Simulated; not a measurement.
## BP (F-43m): free strain along [001] against strain, fitted and tested on a withheld row

System: BP (F-43m), 1 B and 1 P in the cell. From the study “BP (F-43m) under biaxial strain in the (001) plane”.

Method: DFT LDA, scalar-relativistic, plane waves, PAW; PAW set soft_1. Settings shared by all rows: cutoff 420 eV. The PAW files were made for PBE; the program adapts parts of them to the functional of the run, but their partial waves stay those of PBE, an approximation that was not tested in this session. Only the zone centre was solved, so an instability at another wavevector cannot show here.

Stress is positive in compression; energies are extrapolated to zero smearing, and E0 is that at rest; the axis is the normal of the plane; the edges not held and the atoms are relaxed in each cell.

Computed values, one withheld:

```
strain (%)  free strain along [001] (%)
        -4                        1.882
        -3                        1.411
        -2                        0.941
        -1                        0.471
         0                        0.000
         1                       -0.469
         2                            ?
         3                       -1.418
         4                       -1.896
```

Q: Choose a law, fit it, and give the withheld free strain along [001] (strain = 2 %).

**Law.** A free edge answers a strain in proportion at first, so a cubic holds the ratio and its change. In symbols, y = c0 + c1 x + c2 x² + c3 x³, both in %, with free strain along [001] in %.

**Fit.** Least squares on 8 rows gives c0 = 0.0010384, c1 = -0.47036, c2 = -4.9983e-4 and c3 = -1.1921e-4.

```
strain (%)  computed      fit  computed − fit
        -4     1.882   1.8821         -0.0001
        -3     1.411   1.4108          0.0002
        -2     0.941   0.9407          0.0003
        -1     0.471   0.4710          0.0000
         0     0.000   0.0010         -0.0010
         1    -0.469  -0.4699          0.0009
         3    -1.418  -1.4178         -0.0002
         4    -1.896  -1.8960          0.0000
```

At zero strain the ratio is −c1 = 0.47, which for a (001) plane of a cubic crystal is 2 C12/C11.

**Prediction.** At strain = 2 % the law predicts -0.9426 %. The computed value is -0.942 %, within one unit of its last digit of the prediction. The row lies between fitted rows, so this is an interpolation. The miss is of the size of the rounding of the printed values.

Wall times in the study that this comes from, which may hold more runs than are used here (LDA, BP, 2 atoms, cutoff 420 eV), all on 4 threads of Arm Neoverse N1, shared host:

| run | k-mesh | runs | wall time |
| --- | --- | --- | --- |
| cell relaxation | 10×10×10 | 1 | 3.3 s |
| cell relaxation | 12×12×12 | 9 | 3.5 to 9.9 s each |
| DFPT phonons | 12×12×12 | 9 | 17 to 56 s each |

[Logs are printed without paths, hosts, clocks, repeated set-up lines and the standing remarks that a program may print on its own settings, such as how far it seeks lower states.]

[Hosts, paths, dates, database ids (printed as entryN), source tags and the programs' standing remarks are cut or masked in the printed files.]
